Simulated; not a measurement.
# MnIr: parallel and opposed starts, part 2 of 2

A self-consistent run ends on one state, which hangs on the start. Several orders of MnIr are therefore started and their energies compared.

Plane-wave spin-polarised DFT; first run at LDA; each input names its own settings.

So far, largest site moment (μB): step 2 (run 1 (ferro +)) 1.43; step 3 (start 2: antiferro q=(1/2,1/2,1/2) +−) 2.20; step 4 (run 3 (antiferro q=(1/2,1/2,0) +−)) 2.64.

## 5. Order 4, typed as antiferro q=(0,1/2,1/2) +−

Level of this step: LDA; plane-wave spin-polarised DFT, collinear, default PAW files, self-consistent single point.

This order needs a doubled cell of 4 atoms.

This run holds the same structure in another cell (a 5.452 → 2.726 Å, b 3.855 → 5.452 Å, c 3.643 → 4.550 Å, α 90.0 → 53.2°, γ 45.0 → 90.0°).

The input, input.yaml:

```yaml
crystal:
  lattice:
    - [2.7258966415, 0.0, 0.0]
    - [0.0, 5.451793283, 0.0]
    - [0.0, 2.7258966415, 3.643]
  atoms:
    - { symbol: Mn, position: [0.5, 0.0, 0.5], spin: 3.5 }
    - { symbol: Mn, position: [0.5, 0.5, 0.5], spin: -3.5 }
    - { symbol: Ir, position: [0.0, 0.0, 0.0] }
    - { symbol: Ir, position: [0.0, 0.5, 0.0] }
magnetization:
  spin_polarized: true
kpoints:
  mp_grid: { grid: [12, 9, 9] }
hamiltonian:
  xc: lda
scf:
  occupations: { method: fermi_dirac, width: 0.1 }
  lower_state_search: "off"
checkpoint:
  write: ground.run
  compress: false
  write_wavefunctions: false
  write_every: 100000
```

Started as:

```console
> dft run input.yaml --threads 2 --pin off --max-ram 5120MiB --backend cpu --events-out ev --progress --plain --runs-dir out
```

Numbers of over 12 decimals in the logs are rounded to 6 here.

What it wrote:

```text
[...]
Crystal: 4 atoms, lattice volume = 54.139 Å³
Basis set: ecut = 420 eV, 1065 PW (Γ)
Bands: 43, of which v1, the nominal top of the filled ones, is band 32 counted from 1 (31 counted from 0)
Symmetry: 8 space group operations
[...]
k-points: 175 of 972
[...]
Starting moments: Σ|m| = 7 μB on 2 of 4 sites
[...]
Absolute magnetization: 4.9620 μB (∫|ρ↑−ρ↓|, with the PAW one-centre terms)
[...]
Per-site moments (μB) at R_I (Å): [(2.272659, 1.093951), (-2.272659, 1.093951), (3.8774913100079805e-16, 1.093951), (-3.8774913100079805e-16, 1.093951)]
Free energy (F): -31009.589849 eV
[...]
Internal energy: -31009.437509 eV  (E = F + TS)
E sigma→0 (E₀):  -31009.513679 eV
Entropy (-TS):   -0.152341 eV (-38.085 meV/atom)
Fermi energy:    20.887417 eV
[...]
[key lines of the parts left out:]
SCF converged after 12 iterations
Magnetization: 0.0000 μB (32.0000 up, 32.0000 down)
```

Run time: 17 s. Hardware: 2 threads of Arm Neoverse V1, shared host; peak memory 0.69 GiB; 31 s of CPU time.

The run ends antiferromagnetic, with moments up to 2.27 μB, 43.3 meV an atom below the first run in free energy.

## 6. Run 5 (antiferro q=(0,0,1/2) +−)

This order needs a doubled cell of 4 atoms.

This run holds the same structure in another cell (b 5.452 → 2.726 Å, c 4.550 → 7.286 Å, α 53.2 → 90.0°).

input.yaml, the sections that differ from step 5:

```yaml
crystal:
  lattice:
    - [2.7258966415, 0.0, 0.0]
    - [0.0, 2.7258966415, 0.0]
    - [0.0, 0.0, 7.286]
  atoms:
    - { symbol: Mn, position: [0.5, 0.5, 0.25], spin: 3.5 }
    - { symbol: Mn, position: [0.5, 0.5, 0.75], spin: -3.5 }
    - { symbol: Ir, position: [0.0, 0.0, 0.0] }
    - { symbol: Ir, position: [0.0, 0.0, 0.5] }
kpoints:
  mp_grid: { grid: [12, 12, 5] }
# magnetization, hamiltonian, scf, checkpoint: as in step 5
```

What it wrote:

```text
[...]
Crystal: 4 atoms, lattice volume = 54.139 Å³
Basis set: ecut = 420 eV, 1077 PW (Γ)
Bands: 43, of which v1, the nominal top of the filled ones, is band 32 counted from 1 (31 counted from 0)
Symmetry: 16 space group operations
[...]
k-points: 84 of 720
[...]
Starting moments: Σ|m| = 7 μB on 2 of 4 sites
[...]
Absolute magnetization: 3.6628 μB (∫|ρ↑−ρ↓|, with the PAW one-centre terms)
[...]
Per-site moments (μB) at R_I (Å): [(1.684189, 1.093951), (-1.684189, 1.093951), (5.202233887884557e-16, 1.093951), (-5.332141059911276e-16, 1.093951)]
Free energy (F): -31009.424628 eV
[...]
Internal energy: -31009.243680 eV  (E = F + TS)
E sigma→0 (E₀):  -31009.334154 eV
Entropy (-TS):   -0.180948 eV (-45.237 meV/atom)
Fermi energy:    20.781874 eV
[...]
[key lines of the parts left out:]
SCF converged after 13 iterations
Magnetization: 0.0000 μB (32.0000 up, 32.0000 down)
```

Elapsed: 6.6 s, on 2 threads; peak memory 0.49 GiB; 13 s of CPU time.

The run ends antiferromagnetic, with moments up to 1.68 μB, 2.01 meV an atom below the first run in free energy.

## 7. Run 6 (antiferro q=(0,1/2,0) +−)

The cell is doubled to 4 atoms to hold this order.

This run holds the same structure in another cell (b 2.726 → 5.452 Å, c 7.286 → 3.643 Å).

input.yaml, the sections that differ from step 6:

```yaml
crystal:
  lattice:
    - [2.7258966415, 0.0, 0.0]
    - [0.0, 5.451793283, 0.0]
    - [0.0, 0.0, 3.643]
  atoms:
    - { symbol: Mn, position: [0.5, 0.25, 0.5], spin: 3.5 }
    - { symbol: Mn, position: [0.5, 0.75, 0.5], spin: -3.5 }
    - { symbol: Ir, position: [0.0, 0.0, 0.0] }
    - { symbol: Ir, position: [0.0, 0.5, 0.0] }
kpoints:
  mp_grid: { grid: [12, 6, 10] }
# magnetization, hamiltonian, scf, checkpoint: as in step 6
```

What it wrote:

```text
[...]
Crystal: 4 atoms, lattice volume = 54.139 Å³
Basis set: ecut = 420 eV, 1059 PW (Γ)
Bands: 43, of which v1, the nominal top of the filled ones, is band 32 counted from 1 (31 counted from 0)
Symmetry: 8 space group operations
[...]
k-points: 168 of 720
[...]
Starting moments: Σ|m| = 7 μB on 2 of 4 sites
[...]
Absolute magnetization: 4.7148 μB (∫|ρ↑−ρ↓|, with the PAW one-centre terms)
[...]
Per-site moments (μB) at R_I (Å): [(2.204782, 1.093951), (-2.204782, 1.093951), (-7.509418089274282e-17, 1.093951), (6.818115141135756e-17, 1.093951)]
Free energy (F): -31009.542327 eV
[...]
Internal energy: -31009.371646 eV  (E = F + TS)
E sigma→0 (E₀):  -31009.456986 eV
Entropy (-TS):   -0.170681 eV (-42.670 meV/atom)
Fermi energy:    20.789368 eV
[...]
[key lines of the parts left out:]
SCF converged after 13 iterations
Magnetization: 0.0000 μB (32.0000 up, 32.0000 down)
```

Elapsed: 13 s, on 2 threads; peak memory 0.67 GiB.

The run ends antiferromagnetic, with moments up to 2.20 μB, 31.4 meV an atom below the first run in free energy.

## 8. Ranking

Lowest of the starts tried; no proof of the ground state. Ranking, by row:

| typed order | final state | order kept | energy over the lowest (meV an atom) | energy (meV a magnetic atom) | largest moment (μB) | net moment (μB a cell) | atoms |
| --- | --- | --- | --- | --- | --- | --- | --- |
| antiferro q=(1/2,1/2,0) +- | antiferromagnetic | yes | 0 | 0 | 2.644 | 0 | 4 |
| antiferro q=(1/2,1/2,1/2) +- | antiferromagnetic | yes | 82.83 | 165.7 | 2.199 | 0 | 4 |
| antiferro q=(0,1/2,1/2) +- | antiferromagnetic | yes | 114 | 228 | 2.273 | 0 | 4 |
| antiferro q=(0,1/2,0) +- | antiferromagnetic | yes | 125.9 | 251.7 | 2.205 | 0 | 4 |
| antiferro q=(0,0,1/2) +- | antiferromagnetic | yes | 155.3 | 310.6 | 1.684 | 0 | 4 |
| ferro + | ferromagnetic | yes | 157.3 | 314.6 | 1.427 | 1.348 | 2 |

## 9. Check by the couplings

Couplings from a run on the lowest state (constrained moments), the nearest shells, then any above a tenth of the largest J:

| pair | distance (Å) | mean J (meV) | range within the shell (meV) |
| --- | --- | --- | --- |
| Mn–Mn | 2.73 | -26.6 | 0 |
| Mn–Mn | 3.64 | 6.55 | 0 |
| Mn–Mn | 3.85 | 1.79 | 0 |
| Mn–Mn | 4.55 | -5.44 | 0 |
| Mn–Mn | 5.30 | 5.69 | 0 |
| Mn–Mn | 5.45 | -1.08 | 0 |
| Mn–Mn | 6.10 | -0.497 | 0 |
| Mn–Mn | 6.56 | -0.349 | 0 |

With E = −Σ J e·e over ordered pairs, summed pair by pair out to 10.95 Å, the orders cost (meV a magnetic atom):

| typed order | self-consistent | from the couplings |
| --- | --- | --- |
| antiferro q=(1/2,1/2,0) +- | 0.0 | 0.0 |
| antiferro q=(1/2,1/2,1/2) +- | 165.7 | 189.9 |
| antiferro q=(0,1/2,1/2) +- | 228.0 | 183.1 |
| antiferro q=(0,1/2,0) +- | 251.7 | 261.8 |
| antiferro q=(0,0,1/2) +- | 310.6 | 320.2 |
| ferro + | 314.6 | 304.0 |

## 10. What came out

```yaml
lowest_state_found: antiferromagnetic (typed antiferro q=(1/2,1/2,0) +−)
largest_site_moment_in_that_state: 2.64 μB
net_moment_a_cell_in_that_state: 0 μB
next_state: antiferromagnetic, 166 meV a magnetic atom higher
```

What this shows: Of the runs that finished, the antiferromagnetic state from the start «antiferro q=(1/2,1/2,0) +−» lies lowest, with moments up to 2.64 μB, 166 meV a magnetic atom below the next, another antiferromagnetic state. The couplings rank the orders otherwise than the self-consistent runs; why was not tested.

What this leaves open: The k meshes of the cells are not all equivalent, which blurs small differences. Only free energies at a smearing of 0.1 eV are compared; with states at the Fermi level the differences shift at zero width. Only 6 distinct collinear end states were compared; further patterns, canted and longer-period orders are not in the ranking. The cell is a database entry; whether it is the phase that this substance takes at low temperature was not checked, so the results belong to this structure alone. The program's own search for lower states was off in the run that this rests on.

[Logs and program files are shortened in this print: banners, set-up blocks, solver, clock and traceback lines can be left out without a mark of their own.]

[Logs are printed without paths, hosts, clocks, repeated set-up lines and the standing remarks that a program may print on its own settings, such as how far it seeks lower states.]

[Hosts, paths, dates, database ids (printed as entryN), source tags and the programs' standing remarks are cut or masked in the printed files.]

[Where a cell is said to come from a database of computed structures, the database is the Materials Project.]
